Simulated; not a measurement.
# Phonons of HfS2 (P-3m1) against volume, part 3 of 3

Aim: how do the optical modes of HfS2 (P-3m1) move with volume?

DFT PBEsol+D3(BJ), scalar-relativistic, plane waves, PAW; PAW set soft_1.

So far, mean high-frequency dielectric constant: step 5 (modes at rest) 10.7.

**8. Relaxation of a member: 1.06 times the volume at rest**

The cell is set to 1.06 times the volume at rest, and shape and atoms relax at that volume.

Contents of input.yaml:

```yaml
crystal:
  lattice:
    - [3.5956096396, 0.0, 0.0]
    - [-1.7978048198, 3.11388929, 0.0]
    - [0.0, 0.0, 5.7543953589]
  atoms:
    - { symbol: S, position: [0.6666666667, 0.3333333333, 0.7455348275] }
    - { symbol: S, position: [0.3333333333, 0.6666666667, 0.2544651725] }
    - { symbol: Hf, position: [0.0, 0.0, 0.0] }
kpoints:
  mp_grid: { grid: [15, 15, 8] }
hamiltonian:
  xc: pbesol
  dispersion: d3bj
  pseudopotentials: { kind: paw, paw: { folder: soft_1 }, xc_functional: pbe }
scf:
  occupations: { method: gaussian, width: 0.02 }
output:
  forces: true
  stress: true
  eigenvalues: true
relax:
  adjacent_minimum: "off"
  f_tol: 0.001
  max_steps: 60
  cell: { stress_tol: 0.01, fix: [volume] }
```

Command:

```sh
> dft run input.yaml --threads 4 --pin off --max-ram 10240MiB --backend cpu --events-out ev --progress --plain --runs-dir out
```

Numbers of over 12 decimals in the logs are rounded to 6 here.

What it wrote:

```text
[...]
Crystal: 3 atoms, lattice volume = 64.428 Å³
Basis set: ecut = 420 eV, 1243 PW (Γ), exchange–correlation on 50×50×80 points (8 copies of the dense FFT grid, shifted against one another)
Bands: 23, of which v1, the nominal top of the filled ones, is band 19 counted from 1 (18 counted from 0)
Symmetry: 12 space group operations
[...]
k-points: 192 of 1800
[...]
k-point 191: bands = [... 15 lower, 5.1346, 6.5720, 7.0606, 7.0606, 11.7410, 12.1874, 12.1874, 15.3216]
--- Relaxed structure (4 steps of the walk, 4 accepted, 1 SCFs on fresh bases) ---
[...]
cell:  # Å, volume = 64.4281 Å³
    - [3.582519, 0.0, 0.0]
    - [-1.791260, 3.102553, 0]
    - [0.0, 0, 5.796524]
  atoms:
    - { symbol: S, position: [0.666667, 0.333333, 0.749378] }
    - { symbol: S, position: [0.333333, 0.666667, 0.250622] }
    - { symbol: Hf, position: [0, 0, 0] }
[key lines of the parts left out:]
SCF converged after 8 iterations
Free energy (F): -17374.296294 eV
Fermi energy:    9.430717 eV
P = ⅓ Tr σ = -1.8959 GPa (-18.959 kbar)
```

Elapsed: 15 s, on 4 threads of Intel Xeon Platinum 8375C at 2.90GHz (Ice Lake), shared host; peak memory 0.61 GiB; 56 s of CPU time.

The steps of the relaxation:

```csv
step,energy less that of the first step (eV),largest force component (eV/Å),pressure (GPa),volume (Å³)
1,0.0000,0.2303,-3.32,64.43
2,-0.0006,0.2480,-0.67,64.43
3,-0.0054,0.0073,-1.91,64.43
4,-0.0054,0.0001,-1.90,64.43
5*,-0.0054,0.0001,-1.90,64.43
```

Relaxation steps marked * repeat the geometry before them on a plane-wave basis chosen anew for their cell, so energy and pressure can jump there.

Forces are held to the 12 operations that the run works with; a distortion that breaks them can't arise in this run.

```csv
"conventional cell, symmetrised",before,after,change
a (Å),3.596,3.583,-0.4 %
b (Å),3.596,3.583,-0.4 %
c (Å),5.754,5.797,+0.7 %
volume (Å³/atom),21.48,21.48,+0.0 %
```

The atoms that moved most (Å, as changes of fractional coordinates times the final cell):

```csv
atom,dx,dy,dz,length
S1,0.000,0.000,0.022,0.022
S2,0.000,0.000,-0.022,0.022
```

The relaxed structure:

```xyz
3
Lattice="3.5825 0.0000 0.0000 -1.7913 3.1026 0.0000 0.0000 0.0000 5.7965" Properties=species:S:1:pos:R:3 pbc="T T T"
S     1.7913    1.0342    4.3438
S     0.0000    2.0684    1.4527
Hf    0.0000    0.0000    0.0000
```

This step gave:

* pressure: -1.896 GPa
* gap on the k-mesh: 0.7885 eV
* volume per atom: 21.48 Å³

The largest force component left is 0.14 meV/Å, at a pressure of -1.90 GPa.

**9. Zone-centre modes of the member: 1.06 times the volume at rest**

The zone-centre modes follow for 1.06 times the volume at rest, with the response to a field.

input.yaml, the sections that differ from step 8:

```yaml
crystal:
  lattice:
    - [3.5825193874, 0.0, 0.0]
    - [-1.7912596937, 3.1025527991, 0.0]
    - [0.0, 0.0, 5.7965244289]
  atoms:
    - { symbol: S, position: [0.6666666667, 0.3333333333, 0.7493783395] }
    - { symbol: S, position: [0.3333333333, 0.6666666667, 0.2506216605] }
    - { symbol: Hf, position: [0.0, 0.0, 0.0] }
scf:
  occupations: { method: fixed }
output:
  eigenvalues: true
phonons:
  method: dfpt
  dielectric: true
  rigid_motions: translations
# kpoints, hamiltonian: as in step 8
# relax: removed
```

What it wrote:

```text
[...]
Crystal: 3 atoms, lattice volume = 64.428 Å³
Basis set: ecut = 420 eV, 1237 PW (Γ), exchange–correlation on 48×48×80 points (8 copies of the dense FFT grid, shifted against one another)
Bands: 23, of which v1, the nominal top of the filled ones, is band 19 counted from 1 (18 counted from 0)
Symmetry: 12 space group operations
k-points: 488 of 1800 (irreducible under 2 space group operations, time reversal used)
[...]
optical modes at Γ + LO–TO along q̂ = [1.0000, 0.0000, 0.0000]:
      ω (cm⁻¹)  modes    IR ((D/Å)²/amu)
[...]
optical modes at Γ + LO–TO along q̂ = [0.0000, 1.0000, 0.0000]:
      ω (cm⁻¹)  modes    IR ((D/Å)²/amu)
[...]
optical modes at Γ + LO–TO along q̂ = [0.0000, 0.0000, 1.0000]:
      ω (cm⁻¹)  modes    IR ((D/Å)²/amu)
        152.91      2            45.1939
        258.59      2             0.0000
        322.72      1             1.9252
        327.77      1             0.0000
[key lines of the parts left out:]
SCF converged after 12 iterations
Free energy (F): -17374.296294 eV
Fermi energy:    9.036468 eV
```

Run time: 2.5 min. Hardware: 4 threads; peak memory 2.9 GiB; 9.6 min of CPU time.

This step gave:

| Item | Value |
| --- | --- |
| sum-rule residual before enforcement | 6.57e-5 eV/Å² |
| miss of the charge sum rule | 6.78e-4 e |
| estimated error of the dielectric tensor | 0.03663 |
| estimated error of the Born charges | 0.02766 e |
| highest optical mode at the zone centre (no LO-TO term) | 327.8 cm⁻¹ |
| lowest optical zone-centre mode | 152.9 cm⁻¹ |
| mean high-frequency dielectric constant | 9.528 |
| largest Born charge (third of the trace) | 5.193 e |
| mean static dielectric constant | 31.08 |
| top of the zone-centre spectrum with the field | 327.8 cm⁻¹ |

Without the LO-TO term. Patterns of degenerate modes are one choice out of their space. The modes at Γ (shares of kinetic energy by element, %):

```csv
mode,frequency (cm⁻¹),symmetry,S %,Hf %
1,0.0,acoustic,26,74
2,0.0,acoustic,26,74
3,0.0,acoustic,26,74
4,152.9,Eu,74,26
5,152.9,Eu,74,26
6,258.6,Eg,100,0
7,258.6,Eg,100,0
8,305.8,A2u,74,26
9,327.8,A1g,100,0
```

Transverse modes. Lines of the infrared spectrum (strongest = 100):

```csv
position (cm⁻¹),label,relative intensity
153,Eu,100
259,Eg,0.0
306,A2u,4.3
328,A1g,0.0
```

Without the LO-TO term the lowest optical mode is real, 153 cm⁻¹, and the highest lies at 327.8 cm⁻¹.

Between step 5 and this run (volume ratio 1.06) the value for the mean high-frequency dielectric constant moves from 10.7 to 9.53 (-11 %).

**10. All members side by side**

The members are set side by side, also those not shown above.

Each row is one cell with its response, relaxed at fixed volume as far as symmetry leaves anything free; energies are extrapolated to zero smearing, and E0 is that at rest; the axis is the Cartesian z axis of the cell; members with a gap under 0.05 eV are left out; shape and atoms are relaxed in each cell where symmetry leaves them free. State of the crystal along the series:

```csv
volume ratio,V (Å³/atom),pressure (GPa),E - E0 (meV/atom),first cell vector (Å),third cell vector (Å),gap on mesh (eV),ε∞ along the axis,"ε∞ across the axis, mean",ε0 along the axis,"ε0 across the axis, mean","largest Born charge in size, a third of the trace (e)","top mode with the field, highest of q along x, y and z (cm⁻¹)"
0.94,19.05,3.47,12.05,3.495,5.4,0.09866,-,-,-,-,-,-
0.96,19.45,2.116,5.033,3.515,5.455,0.2234,8.669,13.16,9.697,43.41,5.346,352.4
0.98,19.86,0.9635,1.179,3.532,5.514,0.3444,7.996,12.69,8.947,43.38,5.308,346.1
0.99,20.06,0.4575,0.2828,3.54,5.545,0.4034,7.691,12.48,8.606,43.38,5.292,343.2
1,20.26,-4.44e-5,0,3.547,5.577,0.4616,7.404,12.28,8.284,43.41,5.277,340.5
1.02,20.67,-0.7873,1.031,3.561,5.645,0.5758,6.88,11.92,7.69,43.41,5.246,335.6
1.04,21.07,-1.418,3.849,3.573,5.718,0.6869,6.409,11.59,7.153,43.39,5.219,331.3
1.06,21.48,-1.896,8.061,3.583,5.796,0.7885,5.982,11.3,6.663,43.3,5.193,327.8
```

Without the LO-TO term; each mode is tracked from rest by its pattern, and modes that stay within 0.3 cm⁻¹ of each other stand once; members with a gap under 0.05 eV are left out; shape and atoms are relaxed in each cell where symmetry leaves them free. Optical modes along the series:

```csv
V (Å³/atom),mode 4 Eu (cm⁻¹),mode 6 Eg (cm⁻¹),mode 8 A2u (cm⁻¹),mode 9 A1g (cm⁻¹)
19.05,168.7,270.3,323.2,359.3
19.45,165.5,267.8,319,352.4
19.86,162.5,265.5,315.3,346.1
20.06,161,264.4,313.6,343.2
20.26,159.6,263.4,312.1,340.5
20.67,157.1,261.5,309.5,335.6
21.07,154.8,259.9,307.4,331.3
21.48,152.9,258.6,305.8,327.8
```

From cubic fits (parabolas where under five rows exist) of ln ω and P against ln V through the rows within about 4 % of rest: γ = −d ln ω / d ln V and dω/dP = γ ω / B. Slopes at rest:

```csv
mode,fitted frequency at rest (cm⁻¹),Grüneisen parameter γ,dω/dP (cm⁻¹/GPa)
mode 4 Eu,159.6,0.85,3.1
mode 6 Eg,263.4,0.38,2.27
mode 8 A2u,312.1,0.46,3.31
mode 9 A1g,340.5,0.77,6.05
```

**11. What came out**

- members: 8
- highest optical mode at the zone centre (no LO-TO term), at rest: 340.5 cm⁻¹
- bulk modulus at rest: 43.6 GPa
- mode 4 Eu, γ: 0.85
- mode 6 Eg, γ: 0.38
- mode 8 A2u, γ: 0.46
- mode 9 A1g, γ: 0.77

The series spans -1.9 to 3.5 GPa, and the slope at rest gives a bulk modulus of 44 GPa. Among the modes in the table of slopes γ runs from 0.38 (mode 6 Eg) to 0.85 (mode 4 Eu). ε∞ along z is 7.40 at rest, with d ln ε∞ / d ln V = -3.75. The gap on the mesh falls to 0.10 eV within the series; members under 0.15 eV ran without the field response. One k mesh and one cutoff serve the ground states and modes of all volumes; the field response picks its own mesh. At volume ratio 0.9 and 0.92 the gap on the mesh is under 0.05 eV, where mesh and smearing no longer suit, so these members are left out. These are harmonic frequencies at zero temperature: anharmonic shifts, linewidths and thermal expansion are left out. Spin-orbit coupling is left out, which can matter for the heavy elements here. In the phonons the program holds the C6 weights of the dispersion term fixed, leaving out their change with coordination. The PAW files were made for PBE; the program adapts parts of them to the functional of the run, but their partial waves stay those of PBE, an approximation that was not tested in this session. Only the zone centre was solved, so an instability at another wavevector cannot show here.

Computed beside measured:

| quantity | measured | PBEsol+D3(BJ), PAW; PAW set soft_1 |
| --- | --- | --- |
| lattice constant a (Å) | 3.63 | 3.547 (-2.3 %) |
| lattice constant c (Å) | 5.86 | 5.577 (-4.8 %) |
| Raman mode, Eg (in-plane) at Gamma (cm⁻¹) | 260.8 | 263 (+1.0 %) |
| Raman mode, A1g (out-of-plane) at Gamma (cm⁻¹) | 337.4 | 341 (+0.9 %) |

Measured values from pmc:9565717 (2022) and arxiv:2212.05924 (2022).

Verdict: The lattice constant a is off by -2.3 %: a clear miss. The lattice constant c is off by -4.8 %: a clear miss. The Raman mode is off by +1.0 %: good agreement. The Raman mode is off by +0.9 %: good agreement. The grades are ours: good and fair within 0.7 and 1.5 % for the lattice constant a, 0.8 and 2 % for the lattice constant c and 3 and 7 % for the Raman mode. For lattice constants and Raman mode the calculation has a static lattice, without zero-point motion or thermal expansion (measured at up to 300 K).

[Logs are printed without paths, hosts, clocks, repeated set-up lines and the standing remarks that a program may print on its own settings, such as how far it seeks lower states.]

[Hosts, paths, dates, database ids (printed as entryN), source tags and the programs' standing remarks are cut or masked in the printed files.]
